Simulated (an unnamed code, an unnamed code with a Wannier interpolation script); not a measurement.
# Settings in Wannier-interpolated G0W0: P2Ru (Pnnm)

How do the Wannier model and the GW settings move the interpolated bands of P2Ru (Pnnm)?

Program: the unnamed code. Level of theory: maximally localised Wannier functions, LDA, plane waves, PAW. Results are calculated unless marked as measured.

## 1. The starting structure

It takes space group Pnnm (No. 58, orthorhombic). The conventional cell has a = 5.117 Å, b = 5.891 Å, c = 2.871 Å, α = 90.00°, β = 90.00°, γ = 90.00°. Nearest to P lie 1 P at 2.23 Å and 3 Ru at 2.35 to 2.37 Å. Nearest to Ru lie 6 P at 2.35 to 2.37 Å. Farther neighbours are not listed.

The cell and positions come from the Crystallography Open Database and are kept as given unless a step says otherwise. The default PAW set here is soft_2. Its files were made with PBE.

## 2. Wannier model on 8×8×12

Localised functions give a small Hamiltonian that interpolates between mesh points at no cost.

Input file input.yaml:

```yaml
crystal:
  lattice:
    - [5.1169, 0.0, 0.0]
    - [0.0, 5.8915, 0.0]
    - [0.0, 0.0, 2.8709]
  atoms:
    - { symbol: P, position: [0.1617, 0.3727, 0.0] }
    - { symbol: P, position: [0.8383, 0.6273, 0.0] }
    - { symbol: P, position: [0.6617, 0.1273, 0.5] }
    - { symbol: P, position: [0.3383, 0.8727, 0.5] }
    - { symbol: Ru, position: [0.0, 0.0, 0.0] }
    - { symbol: Ru, position: [0.5, 0.5, 0.5] }
kpoints:
  mp_grid: { grid: [4, 4, 6] }
hamiltonian:
  xc: lda
scf:
  occupations: { method: fixed }
  n_extra_bands: 46
output:
  wannier:
    kmesh: [8, 8, 12]
    projections: [{ species: P, l: p, shell: 3 }, { species: Ru, l: d, shell: 4 }]
    minimise: true
    write_hr: true
    seedname: w
    conv_tol: 1.0e-07
    max_iter: 4000
    disentanglement:
      window: [6.7, 21.63]
      frozen_window: [6.7, 17.12]
      conv_tol: 1.0e-08
```

Started as:

```bash
> dft run input.yaml --threads 12 --pin off --max-ram 22118MiB --backend cpu --events-out ev --progress --plain --runs-dir out
```

Numbers of over 12 decimals in the logs are rounded to 6 here.

The log of the run:

```text
scf.n_extra_bands = 46 over 26 filled bands (N_el = 52.0): the run solves 72 bands
Engine: dft, aarch64-unknown-linux-gnu
Pseudopotentials: kind: paw
Pseudopotential: P, paw, valence charge 5, recommended cutoff 420 eV (normal), P.paw
Pseudopotential: Ru, paw, valence charge 16, recommended cutoff 420 eV (normal), Ru.paw
Functional definition: SPW92
  exchange = slater_x
  correlation = pw_c
Crystal: 6 atoms, lattice volume = 86.547 Å³
Basis set: ecut = 420 eV, 1671 PW (Γ)
Bands: 72, of which v1, the nominal top of the filled ones, is band 26 counted from 1 (25 counted from 0)
Symmetry: 8 space group operations
Space group: Pnnm (ITA 58), of the structure as read, at distance tolerance 4.4e-5 Å
k-points: 36 of 96
Non-local potential: P, projectors of the file, l = 0: 2, l = 1: 2, l = 2: 2
Non-local potential: Ru, projectors of the file, l = 0: 3, l = 1: 2, l = 2: 2, l = 3: 1
PAW form: soft (Blöchl's): semilocal exchange-correlation on the pseudo side does not see the compensation charge
PAW frozen core: P, regenerated for the run's functional, and the local potential with it (the file was generated under x = pbe(κ = 0.804, μ = 0.219515), c = pbe(β = 0.066725))
PAW frozen core: Ru, regenerated for the run's functional, and the local potential with it (the file was generated under x = pbe(κ = 0.804, μ = 0.219515), c = pbe(β = 0.066725))
PAW one-centre angular grid: P, 110 points (default); XC on 64 Gauss nodes
PAW one-centre angular grid: Ru, 590 points (default); XC on 64 Gauss nodes
Initial density: superposition of atomic densities (neutral atoms: chi_scale 0, normalization atom), corrected by the library's trained network
Initial wavefunctions: pseudopotential atomic-orbital guess
Functional: x = slater, c = lda
SCF iter   1: F=—  HF=-14424.697012 eV  |F-HF|=—  |Δ(HF+E_count)|=         —  Δρ=5.82e-3  dr2=1.79e-2  ethr=1.77e-3  ⟨swp⟩=4.7  Hψ=9413  notcnv=0  defer=1579
preconditioner: auto → Resta (q_TF=auto, 2.506 Å⁻¹)  ε∞=2.4  [insulator: Δε(μ)=0.553 eV  Ē_g=20.137 eV  n_scr=22 (ndim 8)  ℏωp=23.9 eV  f_vac=0.000  ε∞_Penn≈2.4]
SCF iter   2: F=—  HF=-14424.692767 eV  |F-HF|=—  |Δ(HF+E_count)|=   4.25e-3  Δρ=3.17e-3  dr2=4.99e-3  ethr=3.45e-5  ⟨swp⟩=2.0  Hψ=3995  notcnv=0  defer=1584
SCF iter   3: F=—  HF=-14424.692209 eV  |F-HF|=—  |Δ(HF+E_count)|=   5.58e-4  Δρ=1.76e-3  dr2=3.49e-3  ethr=9.60e-6  ⟨swp⟩=2.6  Hψ=1963  notcnv=0  defer=1584
SCF iter   4: F=—  HF=-14424.691664 eV  |F-HF|=—  |Δ(HF+E_count)|=   5.45e-4  Δρ=3.31e-4  dr2=4.74e-5  ethr=6.70e-6  ⟨swp⟩=2.3  Hψ=1629  notcnv=0  defer=1584
SCF iter   5: F=—  HF=-14424.691659 eV  |F-HF|=—  |Δ(HF+E_count)|=   5.77e-6  Δρ=6.11e-5  dr2=3.11e-6  ethr=9.11e-8  ⟨swp⟩=2.3  Hψ=2014  notcnv=0  defer=1546
SCF iter   6: F=-14424.691658 eV  HF=-14424.691658 eV  |F-HF|=7.40e-10  |Δ(HF+E_count)|=   4.95e-7  Δρ=1.23e-5  dr2=3.98e-8  ethr=1.92e-10  ⟨swp⟩=12.6  Hψ=20828  notcnv=0
SCF 1 converged in 6 iterations: F = -14424.691658 eV  dr2 = 3.98e-8
[...]
NSCF: frozen V_eff on 179 k-points
the Wannier pass solved 179 of the 768 points of its mesh, and has the states at the others by symmetry: states obtained by the crystal's operations at points that were solved too leave a residual of 6.42e-13 eV (read by the count's bands and the next), within 1.11e-5 eV
SCF converged after 6 iterations
Free energy (F): -14424.691658 eV
Harris-Foulkes:  -14424.691658 eV  (|F-HF|=7.40e-10)
Internal energy: -14424.691658 eV  (E = F + TS)
E sigma→0 (E₀):  -14424.691658 eV
Fermi energy:    13.669528 eV
--- Per-component energies (eV) ---
  E_band       = -253.559962
  E_kinetic    = 1321.773385
  E_local      = -4228.789610  (includes V_loc(G=0)·N_el)
  E_nonlocal   = 834.896070
  E_hartree    = 1515.103922
  E_xc         = -629.503706
  E_vxc        = -728.909336  (∫ρ·V_xc dr)
  E_paw        = -8842.947556  (= ΣΔE_a)
  E_vpaw       = -482.736203  (= ΣTr[D̂ρ^β])
  E_aug_tail   = -0.000461  (compensation charges beyond the density's cutoff)
  E_ewald      = -4396.836480
  E_core_change = 1.612776  (= ΣΔE_core)
  E_smearing   = -0.000000  (= −TS)
  E_closure    = 0.000000  (closes the sum)
  Σ components = -14424.691658   (vs F -14424.691658, Δ=0.00e0)
--- Band table (eV; the first three rows and the last of 36) ---
  k-point 0: bands = [... 22 lower, 12.4487, 12.8291, 13.1273, 13.3916, 15.2309, 16.7411, 17.1170, 17.6175, ... 42 higher]
  k-point 1: bands = [... 22 lower, 12.3754, 12.4283, 12.5145, 12.9822, 14.2111, 15.0857, 16.9844, 17.4535, ... 42 higher]
  k-point 2: bands = [... 22 lower, 12.1951, 12.5675, 12.7188, 12.7665, 14.3245, 14.4229, 16.4982, 16.5217, ... 42 higher]
  k-point 35: bands = [... 22 lower, 12.1277, 12.1277, 13.3777, 13.3777, 15.2079, 15.2079, 16.3651, 16.3651, ... 42 higher]
Wannier search: line search 1 of at most 4000: gauge-dependent spread (as the search counts it) 4.5892963 Å², largest recent change 1.2e0 Å² and fall left 1.5e-3 Å² against conv_tol 1.0e-7 Å², 0 stops escaped
```

Elapsed: 37 s, on 12 threads of Arm Neoverse N1, shared host; peak memory 2.1 GiB; 5 min of CPU time.

The column dr2 measures how far the density is from self-consistency, as an energy; F and HF (Harris–Foulkes) agree once it is small.

Numbers from this step:

| Item | Value |
| --- | --- |
| gauge-invariant spread | 48.20 Å² |
| diagonal spread | 0.05109 Å² |
| off-diagonal spread | 4.514 Å² |
| total spread | 52.77 Å² |
| least projectability | 0.2560 |
| localisation steps | 16 |
| disentanglement steps | 88 |
| r.m.s. interpolation error | 6.95e-4 eV |
| r.m.s. error near the gap | 8.39e-4 eV |

Near the gap the model misses directly solved bands by 0.8 meV r.m.s. and by 6 meV at most in the window tested. This tests the starting bands, not the corrections carried with them.

## 3. Wannier model on 4×4×6

Changes to input.yaml since step 2:

```diff
@@ -21,3 +21,3 @@
   wannier:
-    kmesh: [8, 8, 12]
+    kmesh: [4, 4, 6]
     projections: [{ species: P, l: p, shell: 3 }, { species: Ru, l: d, shell: 4 }]
```

The log of the run:

```text
[...]
Crystal: 6 atoms, lattice volume = 86.547 Å³
Basis set: ecut = 420 eV, 1671 PW (Γ)
Bands: 72, of which v1, the nominal top of the filled ones, is band 26 counted from 1 (25 counted from 0)
Symmetry: 8 space group operations
[...]
k-points: 36 of 96
[...]
SCF iter   1: F=—  HF=-14424.697012 eV  |F-HF|=—  |Δ(HF+E_count)|=         —  Δρ=5.82e-3  dr2=1.79e-2  ethr=1.77e-3  ⟨swp⟩=4.7  Hψ=9413  notcnv=0  defer=1579
[...]
SCF iter   6: F=-14424.691658 eV  HF=-14424.691658 eV  |F-HF|=7.40e-10  |Δ(HF+E_count)|=   4.95e-7  Δρ=1.23e-5  dr2=3.98e-8  ethr=1.92e-10  ⟨swp⟩=12.6  Hψ=20828  notcnv=0
SCF 1 converged in 6 iterations: F = -14424.691658 eV  dr2 = 3.98e-8
[...]
NSCF: frozen V_eff on 40 k-points
[...]
SCF converged after 6 iterations
Free energy (F): -14424.691658 eV
[...]
Internal energy: -14424.691658 eV  (E = F + TS)
E sigma→0 (E₀):  -14424.691658 eV
Fermi energy:    13.669528 eV
[...]
--- Band table (eV; the first three rows and the last of 36) ---
  k-point 0: bands = [... 22 lower, 12.4487, 12.8291, 13.1273, 13.3916, 15.2309, 16.7411, 17.1170, 17.6175, ... 42 higher]
  k-point 1: bands = [... 22 lower, 12.3754, 12.4283, 12.5145, 12.9822, 14.2111, 15.0857, 16.9844, 17.4535, ... 42 higher]
  k-point 2: bands = [... 22 lower, 12.1951, 12.5675, 12.7188, 12.7665, 14.3245, 14.4229, 16.4982, 16.5217, ... 42 higher]
  k-point 35: bands = [... 22 lower, 12.1277, 12.1277, 13.3777, 13.3777, 15.2079, 15.2079, 16.3651, 16.3651, ... 42 higher]
[...]
```

The job ended after 8.6 s (12 threads; peak memory 0.72 GiB; 78 s of CPU time).

This step gave:

```
gauge-invariant spread     : 42.89 Å²
diagonal spread            : 0.04768 Å²
off-diagonal spread        : 4.734 Å²
total spread               : 47.68 Å²
least projectability       : 0.2598
localisation steps         : 13
disentanglement steps      : 29
r.m.s. interpolation error : 0.01243 eV
r.m.s. error near the gap  : 0.01405 eV
```

Near the gap the model misses directly solved bands by 14.1 meV r.m.s. and by 109 meV at most in the window tested. This tests the starting bands, not the corrections carried with them.

Frozen up to 3.45 eV; above it the model need not follow the bands. The electronic bands at the labelled points (eV, zero at the valence-band top; v1 is the highest filled band, c1 the lowest empty one):

```
    point     v4     v3     v2     v1    c1    c2    c3    c4
        Γ  -1.22  -0.84  -0.54  -0.28  1.56  3.07  3.45  3.96
  halfway  -1.01  -0.87  -0.60  -0.36  2.28  3.11  3.61  4.32
        X  -1.05  -1.05  -0.53  -0.53  3.81  3.81  3.86  3.86
  halfway  -1.04  -1.04  -0.47  -0.47  3.23  3.23  3.95  3.95
        S  -0.50  -0.50  -0.41  -0.41  2.62  2.62  4.10  4.10
  halfway  -0.99  -0.99  -0.50  -0.50  2.92  2.92  3.19  3.19
        Y  -0.63  -0.63  -0.62  -0.62  2.76  2.76  3.06  3.06
  halfway  -1.14  -0.83  -0.60  -0.46  2.00  3.10  3.23  3.57
        Γ  -1.22  -0.84  -0.54  -0.28  1.56  3.07  3.45  3.96
  halfway  -1.38  -1.32  -1.06  -0.91  0.47  0.79  3.11  3.12
        Z  -1.09  -1.09  -0.91  -0.91  1.15  1.15  3.02  3.02
  halfway  -1.66  -1.66  -1.11  -1.11  1.68  1.68  3.05  3.05
        U  -2.08  -2.08  -1.25  -1.25  2.04  2.04  3.31  3.31
  halfway  -1.59  -1.59  -0.73  -0.73  1.83  1.83  2.93  2.93
        R  -1.54  -1.54  -0.29  -0.29  1.54  1.54  2.70  2.70
  halfway  -1.57  -1.57  -0.53  -0.53  1.42  1.42  2.65  2.65
        T  -1.96  -1.96   0.00   0.00  1.33  1.33  1.92  1.92
  halfway  -1.36  -1.36  -1.05  -1.05  1.26  1.26  2.62  2.62
        Z  -1.09  -1.09  -0.91  -0.91  1.15  1.15  3.02  3.02
jump to X  -1.05  -1.05  -0.53  -0.53  3.81  3.81  3.86  3.86
  halfway  -1.56  -1.56  -1.25  -1.25  1.86  1.86  2.79  2.79
        U  -2.08  -2.08  -1.25  -1.25  2.04  2.04  3.31  3.31
jump to Y  -0.63  -0.63  -0.62  -0.62  2.76  2.76  3.06  3.06
  halfway  -1.52  -1.52  -0.26  -0.26  1.10  1.10  3.32  3.32
        T  -1.96  -1.96   0.00   0.00  1.33  1.33  1.92  1.92
jump to S  -0.50  -0.50  -0.41  -0.41  2.62  2.62  4.10  4.10
```

The same for Kohn-Sham, solved directly:

```
point     v4     v3     v2     v1    c1    c2    c3    c4
    Γ  -1.22  -0.84  -0.54  -0.28  1.56  3.07  3.45  3.95
    X  -1.05  -1.05  -0.53  -0.53  3.81  3.81  3.86  3.86
    S  -0.50  -0.50  -0.41  -0.41  2.62  2.62  4.10  4.10
    Y  -0.63  -0.63  -0.62  -0.62  2.76  2.76  3.06  3.06
    Γ  -1.22  -0.84  -0.54  -0.28  1.56  3.07  3.45  3.95
    Z  -1.09  -1.09  -0.91  -0.91  1.15  1.15  3.02  3.02
    U  -2.08  -2.08  -1.25  -1.25  2.04  2.04  3.31  3.31
    R  -1.54  -1.54  -0.29  -0.29  1.54  1.54  2.70  2.70
    T  -1.96  -1.96   0.00   0.00  1.33  1.33  1.92  1.92
    Z  -1.09  -1.09  -0.91  -0.91  1.15  1.15  3.02  3.02
    X  -1.05  -1.05  -0.53  -0.53  3.81  3.81  3.86  3.86
    U  -2.08  -2.08  -1.25  -1.25  2.04  2.04  3.31  3.31
    Y  -0.63  -0.63  -0.62  -0.62  2.76  2.76  3.06  3.06
    T  -1.96  -1.96   0.00   0.00  1.33  1.33  1.92  1.92
```

## 4. A faulty Wannier input

Changes to input.yaml since step 3:

```diff
@@ -29,4 +29,4 @@
     disentanglement:
-      window: [6.7, 21.63]
-      frozen_window: [6.7, 17.12]
+      window: [6.7, 14.12]
+      frozen_window: [6.7, 13.92]
       conv_tol: 1.0e-08
```

The log of the run:

```text
scf.n_extra_bands = 46 over 26 filled bands (N_el = 52.0): the run solves 72 bands
Engine: dft, aarch64-unknown-linux-gnu
Pseudopotentials: kind: paw
Pseudopotential: P, paw, valence charge 5, recommended cutoff 420 eV (normal), P.paw
Pseudopotential: Ru, paw, valence charge 16, recommended cutoff 420 eV (normal), Ru.paw
Functional definition: SPW92
  exchange = slater_x
  correlation = pw_c
Crystal: 6 atoms, lattice volume = 86.547 Å³
Basis set: ecut = 420 eV, 1671 PW (Γ)
Bands: 72, of which v1, the nominal top of the filled ones, is band 26 counted from 1 (25 counted from 0)
Symmetry: 8 space group operations
Space group: Pnnm (ITA 58), of the structure as read, at distance tolerance 4.4e-5 Å
k-points: 36 of 96
Non-local potential: P, projectors of the file, l = 0: 2, l = 1: 2, l = 2: 2
Non-local potential: Ru, projectors of the file, l = 0: 3, l = 1: 2, l = 2: 2, l = 3: 1
PAW form: soft (Blöchl's): semilocal exchange-correlation on the pseudo side does not see the compensation charge
PAW frozen core: P, regenerated for the run's functional, and the local potential with it (the file was generated under x = pbe(κ = 0.804, μ = 0.219515), c = pbe(β = 0.066725))
PAW frozen core: Ru, regenerated for the run's functional, and the local potential with it (the file was generated under x = pbe(κ = 0.804, μ = 0.219515), c = pbe(β = 0.066725))
PAW one-centre angular grid: P, 110 points (default); XC on 64 Gauss nodes
PAW one-centre angular grid: Ru, 590 points (default); XC on 64 Gauss nodes
Initial density: superposition of atomic densities (neutral atoms: chi_scale 0, normalization atom), corrected by the library's trained network
[...]
NSCF: frozen V_eff on 40 k-points
the Wannier pass solved 40 of the 96 points of its mesh, and has the states at the others by symmetry: states obtained by the crystal's operations at points that were solved too leave a residual of 6.01e-13 eV (read by the count's bands and the next), within 1.11e-5 eV
SCF converged after 6 iterations
Free energy (F): -14424.691658 eV
Harris-Foulkes:  -14424.691658 eV  (|F-HF|=7.40e-10)
Internal energy: -14424.691658 eV  (E = F + TS)
E sigma→0 (E₀):  -14424.691658 eV
Fermi energy:    13.669528 eV
--- Per-component energies (eV) ---
  E_band       = -253.559962
  E_kinetic    = 1321.773385
  E_local      = -4228.789610  (includes V_loc(G=0)·N_el)
  E_nonlocal   = 834.896070
  E_hartree    = 1515.103922
  E_xc         = -629.503706
  E_vxc        = -728.909336  (∫ρ·V_xc dr)
  E_paw        = -8842.947556  (= ΣΔE_a)
  E_vpaw       = -482.736203  (= ΣTr[D̂ρ^β])
  E_aug_tail   = -0.000461  (compensation charges beyond the density's cutoff)
  E_ewald      = -4396.836480
  E_core_change = 1.612776  (= ΣΔE_core)
  E_smearing   = -0.000000  (= −TS)
  E_closure    = 0.000000  (closes the sum)
  Σ components = -14424.691658   (vs F -14424.691658, Δ=0.00e0)
--- Band table (eV; the first three rows and the last of 36) ---
  k-point 0: bands = [... 22 lower, 12.4487, 12.8291, 13.1273, 13.3916, 15.2309, 16.7411, 17.1170, 17.6175, ... 42 higher]
  k-point 1: bands = [... 22 lower, 12.3754, 12.4283, 12.5145, 12.9822, 14.2111, 15.0857, 16.9844, 17.4535, ... 42 higher]
  k-point 2: bands = [... 22 lower, 12.1951, 12.5675, 12.7188, 12.7665, 14.3245, 14.4229, 16.4982, 16.5217, ... 42 higher]
  k-point 35: bands = [... 22 lower, 12.1277, 12.1277, 13.3777, 13.3777, 15.2079, 15.2079, 16.3651, 16.3651, ... 42 higher]
Error: output.wannier: at mesh point 0 (counted from 0) output.wannier.disentanglement.window holds 14 states for 22 functions, beside 0 of inner shells that are left out. Raise the window's top, and output.wannier.disentanglement.top_band where it is typed. No Wannier file is written
```

Wall time 7.3 s (12 threads); peak memory 0.72 GiB.

The self-consistent loop converged; the step after it was not made. The program's words: output.wannier: at mesh point 0 (counted from 0) output.wannier.disentanglement.window holds 14 states for 22 functions, beside 0 of inner shells that are left out. Raise the window's top, and output.wannier.disentanglement.top_band where it is typed. No Wannier file is written

The fault put into this input: an outer window with too few states.

[end of part 1 of 2]

[Paths, hosts, dates, memory and timing lines, banners, echoed tables and standing remarks are left out of the program output.]

[Logs are printed without paths, hosts, clocks, repeated set-up lines and the standing remarks that a program may print on its own settings, such as how far it seeks lower states.]

[Runs of the session that timed out or met a known fault of the program may be left out.]

[Hosts, paths, dates, database ids (printed as entryN), source tags and the programs' standing remarks are cut or masked in the printed files.]
